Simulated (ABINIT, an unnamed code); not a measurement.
**Quasiparticle gap of PbI2 (P-3m1) in ABINIT**

How does a plane-wave GW calculation on PbI2 (P-3m1) run from the first input to the gap?

Program: ABINIT 10.8.3. Level of theory: PBE and many-body steps on it, plane waves. Results are calculated unless marked as measured.

Most raw output is cut from this account.

## 1. The starting structure

The structure is trigonal, space group P-3m1 (No. 164). The conventional cell has a = 4.555 Å, b = 4.555 Å, c = 6.977 Å, α = 90.00°, β = 90.00°, γ = 120.00°. Pb has 6 I at 3.21 Å nearest. Nearest to I lie 3 Pb at 3.21 Å. Farther neighbours and most contacts between anions are not listed.

Coordinates:

```cif
data_structure
_symmetry_space_group_name_H-M 'P-3m1'
_symmetry_Int_Tables_number 164
_cell_length_a 4.5550
_cell_length_b 4.5550
_cell_length_c 6.9770
_cell_angle_alpha 90.000
_cell_angle_beta 90.000
_cell_angle_gamma 120.000
_cell_volume 125.36
loop_
_atom_site_label
_atom_site_type_symbol
_atom_site_symmetry_multiplicity
_atom_site_Wyckoff_symbol
_atom_site_fract_x
_atom_site_fract_y
_atom_site_fract_z
_atom_site_occupancy
Pb1 Pb 1 a 0.00000 0.00000 0.00000 1
I1 I 2 d 0.33333 0.66667 0.26500 1
```

The cell and positions come from the Crystallography Open Database and are kept as given unless a step says otherwise. Spin-orbit coupling is left out unless a step names it.

## 2. Ground state

This step: ABINIT 10.8.3; DFT, PBE, plane waves, norm-conserving pseudopotentials.

The ground-state density comes first.

run.abi reads:

```
acell 3*1.0 Angstrom
rprim 
  4.554999999978 0.000000000005 0.000000000000
  -2.277499999993 3.944745714217 0.000000000000
  0.000000000000 0.000000000000 6.977000000000
ntypat 2
znucl 82 53
natom 3
typat 1 2 2
xred 
  0.000000000000 0.000000000000 0.000000000000
  0.333333333333 0.666666666667 0.265000000000
  0.666666666667 0.333333333333 0.735000000000
pp_dirpath "pseudos"
pseudos "Pb.upf, I.upf"
ecut 34
ngkpt 6 6 4
nshiftk 1
shiftk 0 0 0
kptopt 1
chksymbreak 0
nband 41
occopt 1
tolvrs 1e-10
nstep 60
prtwf 0
optforces 0
optstress 0
indata_prefix "in"
outdata_prefix "out"
tmpdata_prefix "tmp"
```

On the command line:

```sh
OMP_NUM_THREADS=1 mpirun -n 4 abinit run.abi > log
```

Elapsed: 2 min, on 4 MPI ranks of Arm Neoverse V1, shared host; peak memory 0.5 GiB; 7.9 min of CPU time.

This step gave:

```yaml
total_energy: -22718.9286 eV
gap: 2.233 eV
k_of_the_valence_top: 0, 0, 0.5
k_of_the_conduction_bottom: 0, 0, 0.5
least_direct_gap: 2.233 eV
```

The gap is direct, at (0.000, 0.000, 0.500).

## 3. Bands along the symmetry lines

Levels along a band path, at the cheap level, show where the edges lie and whether the meshes to come will hold them.

run.abi reads:

```
acell 3*1.0 Angstrom
rprim 
  4.554999999978 0.000000000005 0.000000000000
  -2.277499999993 3.944745714217 0.000000000000
  0.000000000000 0.000000000000 6.977000000000
ntypat 2
znucl 82 53
natom 3
typat 1 2 2
xred 
  0.000000000000 0.000000000000 0.000000000000
  0.333333333333 0.666666666667 0.265000000000
  0.666666666667 0.333333333333 0.735000000000
pp_dirpath "pseudos"
pseudos "Pb.upf, I.upf"
ecut 34
iscf -2
irdden 1
kptopt 0
nkpt 75
kpt 
  0.00000000 0.00000000 0.00000000
  0.06250000 0.00000000 0.00000000
  0.12500000 0.00000000 0.00000000
  0.18750000 0.00000000 0.00000000
  0.25000000 0.00000000 0.00000000
  0.31250000 0.00000000 0.00000000
  0.37500000 0.00000000 0.00000000
  0.43750000 0.00000000 0.00000000
  0.50000000 0.00000000 0.00000000
  0.47916667 0.04166667 0.00000000
  0.45833333 0.08333333 0.00000000
  0.43750000 0.12500000 0.00000000
  0.41666666 0.16666666 0.00000000
  0.39583333 0.20833333 0.00000000
  0.37500000 0.25000000 0.00000000
  0.35416666 0.29166666 0.00000000
  0.33333333 0.33333333 0.00000000
  0.29166666 0.29166666 0.00000000
  0.25000000 0.25000000 0.00000000
  0.20833333 0.20833333 0.00000000
  0.16666666 0.16666666 0.00000000
  0.12500000 0.12500000 0.00000000
  0.08333333 0.08333333 0.00000000
  0.04166667 0.04166667 0.00000000
  0.00000000 0.00000000 0.00000000
  0.00000000 0.00000000 0.06250000
  0.00000000 0.00000000 0.12500000
  0.00000000 0.00000000 0.18750000
  0.00000000 0.00000000 0.25000000
  0.00000000 0.00000000 0.31250000
  0.00000000 0.00000000 0.37500000
  0.00000000 0.00000000 0.43750000
  0.00000000 0.00000000 0.50000000
  0.06250000 0.00000000 0.50000000
  0.12500000 0.00000000 0.50000000
  0.18750000 0.00000000 0.50000000
  0.25000000 0.00000000 0.50000000
  0.31250000 0.00000000 0.50000000
  0.37500000 0.00000000 0.50000000
  0.43750000 0.00000000 0.50000000
  0.50000000 0.00000000 0.50000000
  0.47916667 0.04166667 0.50000000
  0.45833333 0.08333333 0.50000000
  0.43750000 0.12500000 0.50000000
  0.41666666 0.16666666 0.50000000
  0.39583333 0.20833333 0.50000000
  0.37500000 0.25000000 0.50000000
  0.35416666 0.29166666 0.50000000
  0.33333333 0.33333333 0.50000000
  0.29166666 0.29166666 0.50000000
  0.25000000 0.25000000 0.50000000
  0.20833333 0.20833333 0.50000000
  0.16666666 0.16666666 0.50000000
  0.12500000 0.12500000 0.50000000
  0.08333333 0.08333333 0.50000000
  0.04166667 0.04166667 0.50000000
  0.00000000 0.00000000 0.50000000
  0.50000000 0.00000000 0.50000000
  0.50000000 0.00000000 0.43750000
  0.50000000 0.00000000 0.37500000
  0.50000000 0.00000000 0.31250000
  0.50000000 0.00000000 0.25000000
  0.50000000 0.00000000 0.18750000
  0.50000000 0.00000000 0.12500000
  0.50000000 0.00000000 0.06250000
  0.50000000 -0.00000000 0.00000000
  0.33333333 0.33333333 0.50000000
  0.33333333 0.33333333 0.43750000
  0.33333333 0.33333333 0.37500000
  0.33333333 0.33333333 0.31250000
  0.33333333 0.33333333 0.25000000
  0.33333333 0.33333333 0.18750000
  0.33333333 0.33333333 0.12500000
  0.33333333 0.33333333 0.06250000
  0.33333333 0.33333333 0.00000000
istwfk *1
nband 43
nbdbuf 2
tolwfr 1e-08
nstep 40
prtwf 0
prtvol 0
indata_prefix "in"
outdata_prefix "out"
tmpdata_prefix "tmp"
```

Wall time 2.3 min (4 MPI ranks); peak memory 0.69 GiB; 9.4 min of CPU time.

This step gave:

```yaml
gap: 2.233 eV
k_of_the_valence_top: 0, 0, 0.5
k_of_the_conduction_bottom: 0, 0, 0.5
least_direct_gap: 2.233 eV
```

The gap is 2.233 eV, as in the run before at this level.

The electronic bands at the labelled points (eV, zero at the top of the highest filled band):

```
    point  band 33  band 34  band 35  band 36  band 37  band 38  band 39  band 40
        Γ    -1.02    -0.93    -0.93    -0.71     2.48     3.38     3.38     6.42
  halfway    -1.71    -0.76    -0.73    -0.23     2.85     3.65     3.75     5.90
        M    -2.09    -1.56    -0.78    -0.38     2.89     3.72     4.76     5.13
  halfway    -2.29    -1.50    -1.30    -0.50     3.61     3.98     4.69     5.60
        K    -2.31    -1.61    -1.61    -0.69     4.32     4.32     4.60     6.47
  halfway    -1.38    -1.31    -0.73    -0.27     3.35     3.54     3.87     6.18
        Γ    -1.02    -0.93    -0.93    -0.71     2.48     3.38     3.38     6.42
  halfway    -1.11    -0.82    -0.82    -0.27     2.36     3.28     3.28     6.56
        A    -1.16    -0.76    -0.76     0.00     2.23     3.19     3.19     6.47
  halfway    -1.54    -1.35    -0.97    -0.44     3.17     3.79     4.03     6.12
        L    -1.73    -1.34    -1.14    -0.66     3.25     3.77     4.17     5.85
  halfway    -2.20    -0.93    -0.85    -0.39     3.39     3.70     3.99     6.40
        H    -2.66    -0.77    -0.77    -0.08     3.39     3.39     4.19     7.10
  halfway    -1.77    -1.18    -1.07    -0.21     3.19     3.89     4.07     6.21
        A    -1.16    -0.76    -0.76     0.00     2.23     3.19     3.19     6.47
jump to L    -1.73    -1.34    -1.14    -0.66     3.25     3.77     4.17     5.85
  halfway    -2.00    -1.13    -0.95    -0.73     3.12     3.94     4.19     5.47
        M    -2.09    -1.56    -0.78    -0.38     2.89     3.72     4.76     5.13
jump to H    -2.66    -0.77    -0.77    -0.08     3.39     3.39     4.19     7.10
  halfway    -2.51    -1.16    -1.16    -0.37     3.84     3.84     4.40     6.70
        K    -2.31    -1.61    -1.61    -0.69     4.32     4.32     4.60     6.47
```

## 4. Empty states on the mesh, 3×3×2 mesh, 229 bands

The sums over transitions need many empty states on a uniform mesh; this step solves for them.

run.abi reads:

```
acell 3*1.0 Angstrom
rprim 
  4.554999999978 0.000000000005 0.000000000000
  -2.277499999993 3.944745714217 0.000000000000
  0.000000000000 0.000000000000 6.977000000000
ntypat 2
znucl 82 53
natom 3
typat 1 2 2
xred 
  0.000000000000 0.000000000000 0.000000000000
  0.333333333333 0.666666666667 0.265000000000
  0.666666666667 0.333333333333 0.735000000000
pp_dirpath "pseudos"
pseudos "Pb.upf, I.upf"
ecut 34
ngkpt 3 3 2
nshiftk 1
shiftk 0 0 0
kptopt 1
chksymbreak 0
iscf -2
irdden 1
istwfk *1
nband 229
nbdbuf 20
tolwfr 1e-09
nstep 60
prtvol 0
indata_prefix "in"
outdata_prefix "out"
tmpdata_prefix "tmp"
```

Run time: 3.2 min. Hardware: 4 MPI ranks; peak memory 0.53 GiB; 13 min of CPU time.

Numbers from this step:

* gap: 2.233 eV
* k of the valence top: 0, 0, 0.5
* k of the conduction bottom: 0, 0, 0.5
* least direct gap: 2.233 eV
* k points computed: 6
* lowest point of the top converged band, above the valence top: 63.7800 eV

On this mesh the gap is 2.233 eV.

## 5. Screening, 3×3×2 mesh, 209 bands, screening to 119.7 eV

The RPA dielectric matrix is built and inverted for each q.

This step: RPA screening on PBE, plane waves, norm-conserving pseudopotentials.

Changes to run.abi since step 4:

```diff
@@ -21,10 +21,11 @@
 chksymbreak 0
-iscf -2
-irdden 1
 istwfk *1
-nband 229
-nbdbuf 20
-tolwfr 1e-09
-nstep 60
-prtvol 0
+occopt 1
+irdwfk 1
+optdriver 3
+nband 209
+ecuteps 4.4
+inclvkb 2
+awtr 1
+symchi 1
 indata_prefix "in"
```

Wall time 2.4 min (4 MPI ranks); peak memory 1.7 GiB.

This step gave:

* ε∞ with local fields, on this mesh, along the program's q direction: 6.083
* the same without local fields: 7.550
* plasma frequency: 28.14 eV
* plane waves in the screening matrix: 379

Local fields lower ε∞ by 19 %. On a Γ-centred mesh this coarse the value itself is usually too large, while a short band sum pulls it down.

## 6. Self-energy, 3×3×2 mesh, 209 bands, screening to 119.7 eV

The self-energy is evaluated for the states that the input lists, and the levels follow from it, in one-shot runs by the linearised quasiparticle equation.

This step: G0W0 on PBE, plane waves, norm-conserving pseudopotentials.

Changes to run.abi since step 5:

```diff
@@ -24,8 +24,17 @@
 irdwfk 1
-optdriver 3
+optdriver 4
 nband 209
+gwcalctyp 0
+ecutsigx 34
+symsigma 1
+nkptgw 2
+kptgw 
+  0.0000000000 0.0000000000 0.5000000000
+  0.0000000000 0.0000000000 0.0000000000
+bdgw 
+  34 39
+  34 39
 ecuteps 4.4
-inclvkb 2
-awtr 1
-symchi 1
+irdscr 1
+ppmodel 1
 indata_prefix "in"
```

It took 31 s on 4 MPI ranks; peak memory 1.4 GiB; 2.1 min of CPU time.

Numbers from this step:

| Quantity | Value |
| --- | --- |
| G0W0 gap on the points computed | 3.042 eV |
| starting gap on the mesh | 2.233 eV |
| k of the valence top | 0, 0, 0.5 |
| k of the conduction bottom | 0, 0, 0.5 |
| Z at the valence top | 0.804 |
| Z at the conduction bottom | 0.825 |
| least direct G0W0 gap on the computed points | 3.042 eV |

The gap on the mesh goes from 2.23 eV to 3.04 eV, a correction of +0.81 eV.

Limits: finite bands, cutoff and mesh; no spin-orbit coupling; coarse k mesh. v1 is the top filled band, c1 the lowest empty one. Levels before and after the correction, in eV, zero at the valence-band top of each column:

```
           conduction bottom  valence top
Kohn-Sham               2.23         0.00
     G0W0               3.04         0.00
```

```
                     level  energy (eV)
Kohn-Sham  (0 0 0.5) v3-v2       -0.757
Kohn-Sham     (0 0 0.5) v1        0.000
Kohn-Sham     (0 0 0.5) c1        2.233
Kohn-Sham  (0 0 0.5) c2-c3        3.194
     G0W0  (0 0 0.5) v3-v2       -0.940
     G0W0     (0 0 0.5) v1        0.000
     G0W0     (0 0 0.5) c1        3.042
     G0W0  (0 0 0.5) c2-c3        4.135
```

## 7. Where the time went

Times are wall times on 4 MPI ranks of Arm Neoverse V1, shared host, good to a factor of about two.

```
                          step     time  share  memory (GiB)
                  ground state    2 min   19 %           0.5
bands along the symmetry lines  2.3 min   23 %          0.69
      empty states on the mesh  3.2 min   31 %          0.53
                     screening  2.4 min   23 %           1.7
                   self-energy     31 s    5 %           1.4
```

## 8. Results

```yaml
pbe_gap: 2.23 eV, direct
g0w0_gap_on_the_mesh: 3.04 eV
gw_settings: 3×3×2 mesh, 209 bands, screening to 119.7 eV, Godby-Needs plasmon pole
known_limits: not at the basis limit; no spin-orbit coupling; coarse k mesh
```

G0W0 moves the gap on the mesh from 2.23 eV to 3.04 eV (+0.81 eV), with Z of 0.80 and 0.82 at the edges. Local fields lower the RPA ε∞ on this mesh from 7.55 to 6.08; a Γ-centred mesh this coarse tends to raise both, most where the direct gap is narrow, while a short band sum lowers them. Only 2 of the mesh's irreducible points were corrected, so a valley elsewhere could overtake. Bands and cutoff are finite, so the gap is not at the basis limit. The miss can reach some tenths of an eV and take either sign; the mesh is an error of its own. In the G0W0 run levels were corrected at 2 k points alone, so a gap called «on the mesh» is the least over those, and an edge elsewhere would be missed. The 3×3×2 mesh is coarse for this cell, which bears on the long-range parts of exchange and screening. Where an edge is built on 6p states of lead, bismuth or thallium, scalar-relativistic gaps usually stand too wide, by a few tenths to over one eV. The many-body steps are scalar-relativistic: spin-orbit coupling is not in them.

[Paths, hosts, dates, memory and timing lines, banners, echoed tables and standing remarks are left out of the program output.]

[Logs are printed without paths, hosts, clocks, repeated set-up lines and the standing remarks that a program may print on its own settings, such as how far it seeks lower states.]

[Runs of the session that timed out or met a known fault of the program may be left out.]

[Hosts, paths, dates, database ids (printed as entryN), source tags and the programs' standing remarks are cut or masked in the printed files.]

[G0W0 gaps are taken among the corrected bands and points alone; a level outside them can change the order at an edge.]

[Where the unnamed code stands beside ABINIT at settings called matched, ABINIT's density can come from a denser mesh and the files from another edition; pairs whose starting gaps differed by over 0.03 eV were left out, so agreement reads better than it is.]
